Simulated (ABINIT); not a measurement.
MgF2 (Sellaite), treated twice.

It takes space group P4_2/mnm (No. 136, tetragonal). The conventional cell has a = 4.625 Å, b = 4.625 Å, c = 3.052 Å, α = 90.00°, β = 90.00°, γ = 90.00°. Nearest to Mg lie 6 F at 1.98 to 2.00 Å. Nearest to F lie 3 Mg at 1.98 to 2.00 Å. Farther neighbours and most contacts between anions are not listed.

```
Mg F
1.0
     4.62500    0.00000    0.00000
     0.00000    4.62500    0.00000
     0.00000    0.00000    3.05200
Mg F
2 4
Direct
  0.00000 0.00000 0.00000
  0.50000 0.50000 0.50000
  0.30300 0.30300 0.00000
  0.19700 0.80300 0.50000
  0.69700 0.69700 0.00000
  0.80300 0.19700 0.50000
```

The cell and positions come from the Crystallography Open Database and are kept as given unless a step says otherwise.

The first (ABINIT, G0W0 on PBE, norm-conserving files, 2×2×4 mesh, 50 bands, screening to 87.1 eV, Godby-Needs plasmon pole) moved the gap on the mesh from 7.15 eV to 11.55 eV.

Q: What gap does the second give (ABINIT, QSGW on PBE, norm-conserving files, 2×2×4 mesh, 50 bands, screening to 87.1 eV, Godby-Needs plasmon pole, carried to self-consistency)?

13.26 eV, that is +1.71 eV from the first. Updating levels and orbitals weakens the screening, and without vertex terms the gap overshoots.

The 2×2×4 mesh is coarse for this cell, which bears on the long-range parts of exchange and screening.

In the updated screening the q = 0 part is built from Kohn-Sham bands under a rigid shift, the other q from the quasiparticle levels.

Measured cost of this study's runs, whether or not they are used above (ABINIT, PBE, MgF2, 6 atoms, cutoff 38 Ha), all on 4 MPI ranks of Arm Neoverse N1, shared host:

| run | k-mesh | bands | screening cutoff | frequencies | runs | wall time |
| --- | --- | --- | --- | --- | --- | --- |
| SCF | 4×4×6 | – | – | – | 1 | 62 s |
| states at fixed density | 2×2×4 | 54 | – | – | 1 | 25 s |
| screening | 2×2×4 | 50 | 3.2 Ha | plasmon pole | 1 | 23 s |
| G0W0 self-energy | 2×2×4 | 50 | 3.2 Ha | plasmon pole | 1 | 5.3 s |
| QSGW self-energy, one cycle | 2×2×4 | 50 | 3.2 Ha | plasmon pole | 5 | 71 to 73 s each |
| screening, one cycle | 2×2×4 | 50 | 3.2 Ha | plasmon pole | 8 | 11 to 14 s each |

Each time is that of one step. Some steps read the files of earlier runs, which need not all be listed here.

[Paths, hosts, dates, memory and timing lines, banners, echoed tables and standing remarks are left out of the program output.]

[Logs are printed without paths, hosts, clocks, repeated set-up lines and the standing remarks that a program may print on its own settings, such as how far it seeks lower states.]

[Runs of the session that timed out or met a known fault of the program may be left out.]

[Hosts, paths, dates, database ids (printed as entryN), source tags and the programs' standing remarks are cut or masked in the printed files.]

[G0W0 gaps are taken among the corrected bands and points alone; a level outside them can change the order at an edge.]

[Where the unnamed code stands beside ABINIT at settings called matched, ABINIT's density can come from a denser mesh and the files from another edition; pairs whose starting gaps differed by over 0.03 eV were left out, so agreement reads better than it is.]
